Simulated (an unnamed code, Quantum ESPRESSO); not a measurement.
# CsBr (Pm-3m): third-order response, part 2 of 3

Aim: Raman and infrared lines of CsBr (Pm-3m).

Quantum ESPRESSO 8.0 development, patched; DFT LDA, scalar-relativistic, plane waves, PseudoDojo norm-conserving pseudopotentials.

So far. Step 2 (A probe with smearing): A gap of 4.1 eV opens on this mesh, so the crystal is taken as an insulator; the start stands at -1.7 GPa. Step 4 (Self-consistent run for the response): The cell stands at -0.008 GPa, close enough for phonons. The relaxed cell has a = 4.138 Å (conventional setting).

The database entry behind the starting cell differs from later determinations by our own check (0.1 to 0.3 % short, probably kX units), so it need not match the best structure at ambient conditions.

### 5. Zone-centre response

At q = 0 one unit cell holds all displacements; symmetry groups them into irreducible representations that are solved one by one. The response to a field gives ε∞ and the Born charges, which polar modes need. Third-order response adds the Raman tensors.

ph.in reads:

```
phonons
 &inputph
    prefix='x',
    outdir='./tmp',
    fildyn='g.dyn',
    tr2_ph=1.0d-18,
    epsil=.true.,
    lraman=.true.,
    elop=.true.,
 /
0.000000000000 0.000000000000 0.000000000000
```

The run is started by

```bash
$ OMP_NUM_THREADS=1 mpirun -n 2 ph.x -nk 2 -in ph.in > ph.out
```

What it wrote:

```text
[banners, grids, parts of the stress and lines that vanish by symmetry left out]
[banner, memory and clock lines left out]
Program PHONON v.8.0dev

     Dynamical matrices for q-points given in input
     (   1q-points):
       N         xq(1)         xq(2)         xq(3)
       1   0.000000000   0.000000000   0.000000000

     ./tmp/x.save/

     IMPORTANT: XC functional enforced from input :
     Exchange-correlation= PW
                           (   1   4   0   0   0   0   0)
     Any further DFT definition will be discarded
     Please, verify this is what you really want

     G-vector sticks info

     Reading collected, re-writing distributed wavefunctions in ./tmp/

     Number and degeneracy of irreps per q-point
       N         xq(1)         xq(2)         xq(3)   N irreps
       1   0.000000000   0.000000000   0.000000000       2
        3   3

     Calculation of q =    0.0000000   0.0000000   0.0000000

     phonons

     bravais-lattice index     =            0
     lattice parameter (alat)  =       7.8190  a.u.
     unit-cell volume          =     478.0239 (a.u.)^3
     number of atoms/cell      =            2
     number of atomic types    =            2
     kinetic-energy cut-off    =      48.0000  Ry
     charge density cut-off    =     192.0000  Ry
     convergence threshold     =      1.0E-18
     beta                      =       0.7000
     number of iterations used =            4
     Exchange-correlation= PW
                           (   1   4   0   0   0   0   0)

     celldm(1)=    7.81898  celldm(2)=    0.00000  celldm(3)=    0.00000
     celldm(4)=    0.00000  celldm(5)=    0.00000  celldm(6)=    0.00000

     crystal axes: (cart. coord. in units of alat)
               a(1) = (  1.0000  0.0000  0.0000 )
               a(2) = (  0.0000  1.0000  0.0000 )
               a(3) = (  0.0000  0.0000  1.0000 )

     reciprocal axes: (cart. coord. in units 2 pi/alat)
               b(1) = (  1.0000  0.0000  0.0000 )
               b(2) = (  0.0000  1.0000  0.0000 )
               b(3) = (  0.0000  0.0000  1.0000 )

     Atoms inside the unit cell:

     Cartesian axes

     site n.  atom      mass           positions (alat units)
        1  Cs    132.9055   tau(    1) = (    0.00000    0.00000    0.00000  )
        2  Br     79.9040   tau(    2) = (    0.50000    0.50000    0.50000  )

     Computing dynamical matrix for
                    q = (   0.0000000   0.0000000   0.0000000 )

     49 Sym.Ops. (with q -> -q+G )

     G cutoff =  297.3317  (  21559 G-vectors)     FFT grid: ( 36, 36, 36)
     number of k points=    20
                       cart. coord. in units 2pi/alat
        k(    1) = (   0.0000000   0.0000000   0.0000000), wk =   0.0092593
        k(    2) = (   0.0000000   0.0000000   0.1666667), wk =   0.0555556
        k(    3) = (   0.0000000   0.0000000   0.3333333), wk =   0.0555556
        [... further k-points left out ...]

     PseudoPot. # 1 for Cs read from file:
     ./pseudo/Cs.upf
     Pseudo is Norm-conserving + core correction, Zval =  9.0

     PseudoPot. # 2 for Br read from file:
     ./pseudo/Br.upf
     Pseudo is Norm-conserving + core correction, Zval =  7.0

     Mode symmetry, O_h (m-3m)  point group:

     Electric field:
     Dielectric constant
     Born effective charges as d Force / d E
     Raman tensor
     Electro-optic tensor

     Atomic displacements:
     There are    2 irreducible representations

     Representation     1      3 modes -  To be done

     Representation     2      3 modes -  To be done

     Alpha used in Ewald sum =   1.9000

     Electric Fields Calculation

     The passes end when |ddv_scf|^2 is under  1.2E-19 (on this mesh; tr2_ph alone asks  1.0E-18)

      iter #   1   av.it.:   5.8
      thresh= 1.000E-02 alpha_mix =  0.700 |ddv_scf|^2 =  2.291E-07

      [... iterations left out ...]
      iter #   8   av.it.:  11.7
      thresh= 7.099E-10 alpha_mix =  0.700 |ddv_scf|^2 =  3.331E-20

     End of electric fields calculation

          Dielectric constant in cartesian axis

          (       3.387359396       0.000000000       0.000000000 )
          (       0.000000000       3.387359396       0.000000000 )
          (       0.000000000       0.000000000       3.387359396 )

          Effective charges (d Force / dE) in cartesian axis without acoustic sum rule applied (asr)

           atom    1  Cs    Mean Z*:        1.33171
      Ex  (        1.33171        0.00000        0.00000 )
      Ey  (        0.00000        1.33171        0.00000 )
      Ez  (        0.00000        0.00000        1.33171 )
           atom    2  Br    Mean Z*:       -1.33315
      Ex  (       -1.33315        0.00000        0.00000 )
      Ey  (        0.00000       -1.33315        0.00000 )
      Ez  (        0.00000        0.00000       -1.33315 )

          Effective charges Sum: Mean:       -0.00144
             -0.00144        0.00000        0.00000
              0.00000       -0.00144        0.00000
              0.00000        0.00000       -0.00144

          Effective charges (d Force / dE) in cartesian axis with asr applied:
           atom    1  Cs    Mean Z*:        1.33243
      E*x (        1.33243        0.00000        0.00000 )
      E*y (        0.00000        1.33243        0.00000 )
      E*z (        0.00000        0.00000        1.33243 )
           atom    2  Br    Mean Z*:       -1.33243
      E*x (       -1.33243        0.00000        0.00000 )
      E*y (        0.00000       -1.33243        0.00000 )
      E*z (        0.00000        0.00000       -1.33243 )

     Calling punch_plot_e
     Writing on file  drho

     Computing Pc [DH,Drho] |psi>

     Derivative coefficient:  0.001000    Threshold: 1.00E-12
     Message from routine dhdrhopsi:
     some bands at k + dk did not converge to eth_ns: the Raman tensors may be inaccurate, compare with a run at another eth_ns or dek
     Non-scf  u_k: avg # of iterations = 20.2
     Non-scf Du_k: avg # of iterations = 30.0

          Dielectric constant from finite-differences

          (       3.387368456       0.000000000       0.000000000 )
          (       0.000000000       3.387368456       0.000000000 )
          (       0.000000000       0.000000000       3.387368456 )

              Electro-optic tensor is defined as
            the derivative of the dielectric tensor
              with respect to one electric field
                 units are Rydberg a.u.

            to obtain the static chi^2 multiply by 1/2

            to convert to pm/Volt multiply per 2.7502

          Electro-optic tensor in cartesian axis:

          (       0.000000000       0.000000000       0.000000000 )
          (       0.000000000       0.000000000       0.000000000 )
          (       0.000000000       0.000000000       0.000000000 )

          (       0.000000000       0.000000000      -0.000000000 )
          (       0.000000000       0.000000000       0.000000000 )
          (       0.000000000       0.000000000       0.000000000 )

          (       0.000000000      -0.000000000       0.000000000 )
          (       0.000000000       0.000000000       0.000000000 )
          (       0.000000000       0.000000000       0.000000000 )

          Electro-optic tensor: contribution #   1

          (       0.000000000       0.000000000       0.000000000 )
          (       0.000000000       0.000000000      -0.000000000 )
          (       0.000000000      -0.000000000       0.000000000 )

          (       0.000000000       0.000000000       0.000000000 )
          (       0.000000000       0.000000000       0.000000000 )
          (       0.000000000       0.000000000       0.000000000 )

          (       0.000000000       0.000000000       0.000000000 )
          (       0.000000000       0.000000000       0.000000000 )
          (       0.000000000       0.000000000       0.000000000 )

          Electro-optic tensor: contribution #   2

          (       0.000000000       0.000000000       0.000000000 )
          (       0.000000000       0.000000000       0.000000000 )
          (       0.000000000      -0.000000000       0.000000000 )

          (       0.000000000       0.000000000       0.000000000 )
          (       0.000000000       0.000000000       0.000000000 )
          (      -0.000000000       0.000000000       0.000000000 )

          (       0.000000000       0.000000000       0.000000000 )
          (       0.000000000       0.000000000       0.000000000 )
          (       0.000000000       0.000000000       0.000000000 )

     Computing Second order response

      iter #   1   av.it.:   8.3
      thresh= 1.000E-02 alpha_mix =  0.700 |ddv_scf|^2 =  8.377E-07

      [... iterations left out ...]
      iter #  10   av.it.:  11.1
      thresh= 3.917E-11 alpha_mix =  0.700 |ddv_scf|^2 =  3.070E-21

          Raman tensor (au^-1) in cartesian axis

           atom      1
          (       0.000000000       0.000000000       0.000000000 )
          (       0.000000000       0.000000000      -0.000000000 )
          (       0.000000000      -0.000000000       0.000000000 )

          (       0.000000000       0.000000000       0.000000000 )
          (       0.000000000       0.000000000       0.000000000 )
          (       0.000000000       0.000000000       0.000000000 )

          (       0.000000000       0.000000000       0.000000000 )
          (       0.000000000       0.000000000       0.000000000 )
          (       0.000000000       0.000000000       0.000000000 )

           atom      2
          (       0.000000000       0.000000000       0.000000000 )
          (       0.000000000       0.000000000      -0.000000000 )
          (       0.000000000      -0.000000000       0.000000000 )

          (       0.000000000       0.000000000       0.000000000 )
          (       0.000000000       0.000000000       0.000000000 )
          (       0.000000000       0.000000000       0.000000000 )

          (       0.000000000       0.000000000       0.000000000 )
          (       0.000000000       0.000000000       0.000000000 )
          (       0.000000000       0.000000000       0.000000000 )

     Raman tensor (A^2)

     atom #    1    pol.  1
      0.000000000000E+00      0.000000000000E+00      0.000000000000E+00
      0.000000000000E+00      0.000000000000E+00     -0.375950829732E-21
      0.000000000000E+00     -0.375950829732E-21      0.000000000000E+00
     atom #    1    pol.  2
      0.000000000000E+00      0.000000000000E+00      0.375950829732E-21
      0.000000000000E+00      0.000000000000E+00      0.000000000000E+00
[...]
atom #    1    pol.  3
[...]
atom #    2    pol.  1
[...]
atom #    2    pol.  2
[...]
atom #    2    pol.  3
[...]
0.000000000000E+00      0.000000000000E+00      0.000000000000E+00

     Representation #   1 modes #   1   2   3

     Self-consistent Calculation

     The passes end when |ddv_scf|^2 is under  1.2E-19 (on this mesh; tr2_ph alone asks  1.0E-18)

      iter #   1   av.it.:   4.9
      thresh= 1.000E-02 alpha_mix =  0.700 |ddv_scf|^2 =  3.094E-07

      [... iterations left out ...]
      iter #   8   av.it.:  11.7
      thresh= 5.020E-10 alpha_mix =  0.700 |ddv_scf|^2 =  5.802E-20

     End of self-consistent calculation

     Convergence has been achieved

     Representation #   2 modes #   4   5   6

     Self-consistent Calculation

     The passes end when |ddv_scf|^2 is under  1.2E-19 (on this mesh; tr2_ph alone asks  1.0E-18)

      iter #   1   av.it.:   5.4
      thresh= 1.000E-02 alpha_mix =  0.700 |ddv_scf|^2 =  3.174E-07

      [... iterations left out ...]
      iter #   9   av.it.:  11.4
      thresh= 4.793E-11 alpha_mix =  0.700 |ddv_scf|^2 =  8.294E-21

     End of self-consistent calculation

     Convergence has been achieved

     Number of q in the star =    1
     List of q in the star:
          1   0.000000000   0.000000000   0.000000000

          Dielectric constant in cartesian axis

          (       3.387359396       0.000000000       0.000000000 )
          (       0.000000000       3.387359396       0.000000000 )
          (       0.000000000       0.000000000       3.387359396 )

          Effective charges (d Force / dE) in cartesian axis without acoustic sum rule applied (asr)

           atom    1  Cs    Mean Z*:        1.33171
      Ex  (        1.33171        0.00000        0.00000 )
      Ey  (        0.00000        1.33171        0.00000 )
      Ez  (        0.00000        0.00000        1.33171 )
           atom    2  Br    Mean Z*:       -1.33315
      Ex  (       -1.33315        0.00000        0.00000 )
      Ey  (        0.00000       -1.33315        0.00000 )
      Ez  (        0.00000        0.00000       -1.33315 )

          Effective charges Sum: Mean:       -0.00144
             -0.00144        0.00000        0.00000
              0.00000       -0.00144        0.00000
              0.00000        0.00000       -0.00144

          Effective charges (d Force / dE) in cartesian axis with asr applied:
           atom    1  Cs    Mean Z*:        1.33243
      E*x (        1.33243        0.00000        0.00000 )
      E*y (        0.00000        1.33243        0.00000 )
      E*z (        0.00000        0.00000        1.33243 )
           atom    2  Br    Mean Z*:       -1.33243
      E*x (       -1.33243        0.00000        0.00000 )
      E*y (        0.00000       -1.33243        0.00000 )
      E*z (        0.00000        0.00000       -1.33243 )

     Diagonalizing the dynamical matrix

     q = (    0.000000000   0.000000000   0.000000000 )

 **************************************************************************
     freq (    1) =       0.012614 [THz] =       0.420766 [cm-1]
     freq (    2) =       0.012614 [THz] =       0.420766 [cm-1]
     freq (    3) =       0.012614 [THz] =       0.420766 [cm-1]
     freq (    4) =       2.449584 [THz] =      81.709340 [cm-1]
     freq (    5) =       2.449584 [THz] =      81.709340 [cm-1]
     freq (    6) =       2.449584 [THz] =      81.709340 [cm-1]
 **************************************************************************

     Mode symmetry, O_h (m-3m)  point group:

     freq (   1-   3) =          0.4  [cm-1]   --> T_1u G_15  G_4- I
     freq (   4-   6) =         81.7  [cm-1]   --> T_1u G_15  G_4- I
```

Numbers from this step:

```
miss of the charge sum rule                                       : 0.001440 e
largest acoustic frequency at the zone centre before the sum rule : 0.42 cm⁻¹
highest optical zone-centre mode (no LO-TO term)                  : 81.71 cm⁻¹
lowest optical zone-centre mode                                   : 81.71 cm⁻¹
mean high-frequency dielectric constant                           : 3.387
largest Born charge in size (third of the trace)                  : 1.333 e
```

Born charge (rows field, columns displacement), before the sum rule (e), principal values of the symmetric part by kind of site:

```
atom  atoms with these values    low  middle   high   mean
 Cs1                        1   1.33    1.33   1.33   1.33
 Br2                        1  -1.33   -1.33  -1.33  -1.33
```

In full for Cs1:

```
1.33 0.00 0.00
0.00 1.33 0.00
0.00 0.00 1.33
```

High-frequency dielectric tensor:

```
3.39 0.00 0.00
0.00 3.39 0.00
0.00 0.00 3.39
```

The acoustic modes at Γ come out as far as 0.4 cm⁻¹ from zero, where they should vanish, a small numerical error; the Born charges miss their sum rule by 0.0014 e, which is good.

### 6. Zone-centre analysis

A rigid shift of the crystal must cost nothing, but grids and finite bases break this; the acoustic sum rule is imposed before the matrix is diagonalised again. With Born charges the intensities follow, and the static dielectric tensor.

dynmat.in reads:

```
 &input
    fildyn='g.dyn',
    asr='simple',
    fileig='dynmat.eig',
    lperm=.true.,
 /
```

The run is started by

```bash
$ dynmat.x -in dynmat.in > dynmat.out
```

What it wrote:

```text
[banner, memory and clock lines left out]
Program DYNMAT v.8.0dev

     Reading Dynamical Matrix from file g.dyn
     ...Force constants read
     ...epsilon and Z* read
     ...Raman cross sections read
     A direction for q was not specified:TO-LO splitting will be absent

     Polarizability (A^3 units)
     multiply by 0.556859 for Clausius-Mossotti correction (not under assume_isolated = 'mt')
        13.457393    0.000000    0.000000
         0.000000   13.457393    0.000000
         0.000000    0.000000   13.457393

     IR activities are in (D/A)^2/amu units

# mode   [cm-1]    [THz]      IR
    1     -0.00   -0.0000    0.0000
    2     -0.00   -0.0000    0.0000
    3      0.00    0.0000    0.0000
    4     81.71    2.4495    0.8208
    5     81.71    2.4495    0.8208
    6     81.71    2.4495    0.8208

Electronic dielectric permittivity tensor (relative, adimensional)
         3.387359    0.000000    0.000000
         0.000000    3.387359    0.000000
         0.000000    0.000000    3.387359

 ... with zone-center polar mode contributions
         7.089129    0.000000   -0.000000
         0.000000    7.089129   -0.000000
        -0.000000   -0.000000    7.089129
```

Read from the output:

| Property | Result |
| --- | --- |
| mean static dielectric constant | 7.089 |

Unit eigenvectors of the mass-weighted matrix after the sum rule; no LO-TO term. Modes at Γ, with each element's share of the kinetic energy:

```
mode  frequency (cm⁻¹)  symmetry  Cs %  Br %
   1               0.0  acoustic    62    38
   2               0.0  acoustic    62    38
   3               0.0  acoustic    62    38
   4              81.7       T1u    38    62
   5              81.7       T1u    38    62
   6              81.7       T1u    38    62
```

Displacements in mode 6 (81.7 cm⁻¹), the largest set to 1:
```
Cs1 -0.60  0.00  0.00
Br2  1.00  0.00  0.00
```

Degenerate modes summed, no LO-TO term. Lines of the infrared spectrum (strongest = 100):

```
position (cm⁻¹)  lines merged  label  IR intensity, relative
             82             3    T1u                     100
```

Static dielectric tensor (ions relaxed, fixed cell):

```
7.09 0.00 0.00
0.00 7.09 0.00
0.00 0.00 7.09
```

The rule moves no optical mode by more than 0.1 cm⁻¹.

### 7. Sum rules set otherwise (asr no)

Without the rule the raw error of the acoustic modes shows.

dynmat.in reads:

```
 &input
    fildyn='g.dyn',
    asr='no',
    fileig='dynmat.eig',
    lperm=.true.,
 /
```

The run is started by

```bash
$ dynmat.x -in dynmat.in > dynmat.out
```

What it wrote:

```text
[banner, memory and clock lines left out]
Program DYNMAT v.8.0dev

     Reading Dynamical Matrix from file g.dyn
     ...Force constants read
     ...epsilon and Z* read
     ...Raman cross sections read
     A direction for q was not specified:TO-LO splitting will be absent

     Polarizability (A^3 units)
     multiply by 0.556859 for Clausius-Mossotti correction (not under assume_isolated = 'mt')
        13.457393    0.000000    0.000000
         0.000000   13.457393    0.000000
         0.000000    0.000000   13.457393

     IR activities are in (D/A)^2/amu units

# mode   [cm-1]    [THz]      IR
    1      0.42    0.0126    0.0000
    2      0.42    0.0126    0.0000
    3      0.42    0.0126    0.0000
    4     81.71    2.4496    0.8210
    5     81.71    2.4496    0.8210
    6     81.71    2.4496    0.8210

Electronic dielectric permittivity tensor (relative, adimensional)
         3.387359    0.000000    0.000000
         0.000000    3.387359    0.000000
         0.000000    0.000000    3.387359

 ... with zone-center polar mode contributions
         7.089999    0.000000    0.000000
         0.000000    7.089999    0.000000
         0.000000    0.000000    7.089999
```

Numbers from this step:

```yaml
mean_static_dielectric_constant: 7.09
```

Zone-centre frequencies as printed; negative means imaginary. Modes:

```
mode  frequency (cm⁻¹)
   1              0.42
   2              0.42
   3              0.42
   4             81.71
   5             81.71
   6             81.71
```

Against the first rule no mode moves by more than 0.5 cm⁻¹.

[end of part 2 of 3]

[Host names and launcher messages were left out of these logs when they were recorded.]

[Logs are printed without paths, hosts, clocks, repeated set-up lines and the standing remarks that a program may print on its own settings, such as how far it seeks lower states.]

[Hosts, paths, dates, database ids (printed as entryN), source tags and the programs' standing remarks are cut or masked in the printed files.]
